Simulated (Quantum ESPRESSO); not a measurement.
# LiF (Griceite): pressure against volume, fitted and tested on a withheld row

System: LiF (Griceite), 1 Li and 1 F in the cell, space group Fm-3m. From the study “LiF (Griceite): phonon deformation potentials, worked out”.

Method: DFT LDA, scalar-relativistic, plane waves, PseudoDojo norm-conserving pseudopotentials (Quantum ESPRESSO 7.5). Settings shared by all rows: cutoff 92 Ry, 12×12×12 k-mesh, fixed occupations, SCF threshold 1.00e-12 Ry. Runs of the series that gave no result are left out: uni0.01-ph (refused).

Each row is one run; the cell is scaled evenly and the fractional positions agree within 0.0002.

Results; the value marked ? is withheld (times on 4 MPI ranks of Intel Xeon Platinum 8375C at 2.90GHz (Ice Lake), shared host):

```tsv
volume (Å³/atom)	pressure (GPa)	time
6.9964	6.14	2.6 s
7.2197	2.82	2.8 s
7.4429	-0.01	2.7 s
7.6662	?	3.6 s
7.8895	-4.49	3.8 s
```

Q: Choose a law, fit it, and give the withheld pressure (volume = 7.6662 Å³/atom).

**Law.** The bulk modulus is B = −dP/d ln V, and it changes with volume, so the pressure is fitted as a parabola in u = ln(V/7.4429). In symbols, P = c0 + c1 u + c2 u², with pressure in GPa.

**Fit.** Least squares on 4 rows gives c0 = -0.017681, c1 = -87.7606 and c2 = 189.372.

```tsv
volume (Å³/atom)	u	computed	fit	computed − fit
6.9964	-0.061865	6.14	6.136	0.004
7.2197	-0.030447	2.82	2.830	-0.010
7.4429	0	-0.01	-0.018	0.008
7.8895	0.058272	-4.49	-4.489	-0.001
```

At V = 7.4429, where u = 0, the slope gives B = −dP/d ln V = 87.8 GPa. The fit crosses zero pressure at u = -2.0e-4, V = 7.441 Å³/atom.

**Prediction.** At volume = 7.6662 Å³/atom, u = 0.02956, so the law predicts -2.446 GPa. The computed value is -2.43 GPa, 0.016 above the prediction (0.7 % of it). The row lies between fitted rows, so this is an interpolation.

[Host names and launcher messages were left out of these logs when they were recorded.]

[Logs are printed without paths, hosts, clocks, repeated set-up lines and the standing remarks that a program may print on its own settings, such as how far it seeks lower states.]

[Hosts, paths, dates, database ids (printed as entryN), source tags and the programs' standing remarks are cut or masked in the printed files.]
